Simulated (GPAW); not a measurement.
# A GW run on BN (R3m) in GPAW, with inputs changed

What do changed inputs do to GW on BN (R3m)?

Calculated with GPAW 26.7.0; LDA and many-body steps on it, plane waves.

This is a report of a sequence of runs, with most program output left out.

## Step 1: The starting structure

Symmetry: R3m, No. 160, trigonal system. Conventional cell: a = 2.502 Å, b = 2.502 Å, c = 10.119 Å, α = 90.00°, β = 90.00°, γ = 120.00°. Nearest to B lie 3 N at 1.44 Å. Nearest to N lie 3 B at 1.44 Å. Farther neighbours and most contacts between anions are not listed.

Coordinates:

```
B N
1.0
     1.25112    0.72234    3.37293
    -1.25112    0.72234    3.37293
     0.00000   -1.44467    3.37293
B N
1 1
Direct
  0.99967 0.99967 0.99967
  0.33276 0.33276 0.33276
```

The cell and positions are those that the Materials Project relaxed with its own functionals (PBE, PBE+U or r2SCAN), kept fixed. This is not the form that BN usually takes at ambient conditions.

## Step 2: Base

This step: GPAW 26.7.0; G0W0 on LDA, plane waves, PAW.

G0W0 replaces the xc potential by the self-energy, built once from these orbitals. Only a window of levels is corrected, while the sums run over the empty bands that the input names.

File run.py:

```python
import json
import numpy as np
from gpaw.mpi import world
from gpaw.response.g0w0 import G0W0

gw = G0W0('full.gpw',
    filename='gw',
    kpts=[0, 22, 45, 60],
    bands=(2, 6),
    ecut=90,
    nbands=35,
    integrate_gamma='WS',
    ppa=True)
gw.calculate()
res = {mode: {k: v for k, v in r.items() if k != 'sigma_eskwn'}
       for mode, r in gw.all_results.items()}

if world.rank == 0:
    with open('result.json', 'w') as f:
        json.dump(res, f, default=lambda x: x.tolist())
```

Started as:

```bash
mpirun -n 8 gpaw python run.py
```

It took 1.7 min on 8 MPI ranks of AMD EPYC 7B13 (Zen 3), shared host; peak memory 2.4 GiB; 14 min of CPU time.

Numbers from this step:

```
G0W0 gap on the mesh                         : 5.649 eV
least direct G0W0 gap on the computed points : 6.531 eV
Z at the valence top                         : 0.8069
Z at the conduction bottom                   : 0.8392
starting gap on the mesh                     : 4.106 eV
k of the valence top                         : 0.5, 0.125, -0.125
k of the conduction bottom                   : 0.5, 0.5, 0
```

The gap on the mesh goes from 4.11 eV to 5.65 eV, a correction of +1.54 eV.

## Step 3: Fit frequency of the plasmon pole

run.py: that of step 2 with these lines changed.

```diff
@@ -9,6 +9,7 @@
     bands=(2, 6),
-    ecut=90,
-    nbands=35,
+    ecut=120,
+    nbands=54,
     integrate_gamma='WS',
-    ppa=True)
+    ppa=True,
+    E0=10.0)
 gw.calculate()
```

Started as:

```bash
mpirun -n 8 gpaw python run.py
```

Wall time 2.7 min (8 MPI ranks); peak memory 2.4 GiB; 21 min of CPU time.

This step gave:

```
G0W0 gap on the mesh                         : 5.655 eV
least direct G0W0 gap on the computed points : 6.496 eV
Z at the valence top                         : 0.7791
Z at the conduction bottom                   : 0.8161
starting gap on the mesh                     : 4.106 eV
k of the valence top                         : 0.5, 0.125, -0.125
k of the conduction bottom                   : 0.5, 0.5, 0
```

Against G0W0 in GPAW (8×8×8 mesh, 35 bands, screening to 90 eV, Godby-Needs plasmon pole), the gap moves by +0.007 eV.

## Step 4: Unknown treatment of q = 0

run.py: that of step 3 with these lines changed.

```diff
@@ -11,5 +11,4 @@
     nbands=54,
-    integrate_gamma='WS',
-    ppa=True,
-    E0=10.0)
+    integrate_gamma='analytic',
+    ppa=True)
 gw.calculate()
```

Started as:

```bash
mpirun -n 8 gpaw python run.py
```

Elapsed: 12 s, on 8 MPI ranks; peak memory 0.96 GiB.

The run stopped with an error after 12 s.

The fault put into this input: unknown treatment of q = 0.

## Step 5: Side by side

Times are wall times on 8 MPI ranks of AMD EPYC 7B13 (Zen 3), shared host, good to a factor of about two.

```csv
run,mesh,bands,screening cutoff (eV),DFT gap (eV),gap on the mesh (eV),direct (eV),time
base,8×8×8,35,90,4.106,5.649,6.531,1.7 min
fit frequency of the plasmon pole,8×8×8,54,120,4.106,5.655,6.496,2.7 min
```

## Step 6: What came out

```json
{"base": "5.649 eV", "fit frequency of the plasmon pole": "5.655 eV", "known limits": "not at the basis limit"}
```

In words: Fit frequency of the plasmon pole: +0.007 eV against base (keys changed: ecut_chi, nbands and E0; the shift is their joint effect). Bands and cutoff are finite, so the gap is not at the basis limit. The miss can reach some tenths of an eV and take either sign; the mesh is an error of its own. These stock PAW sets were not made for GW. A denser mesh or path gives a starting gap of 4.04 eV: the GW mesh misses a band edge, so its gaps are not the fundamental one.

[Paths, hosts, dates, memory and timing lines, banners, echoed tables and standing remarks are left out of the program output.]

[Logs are printed without paths, hosts, clocks, repeated set-up lines and the standing remarks that a program may print on its own settings, such as how far it seeks lower states.]

[Runs of the session that timed out or met a known fault of the program may be left out.]

[Hosts, paths, dates, database ids (printed as entryN), source tags and the programs' standing remarks are cut or masked in the printed files.]
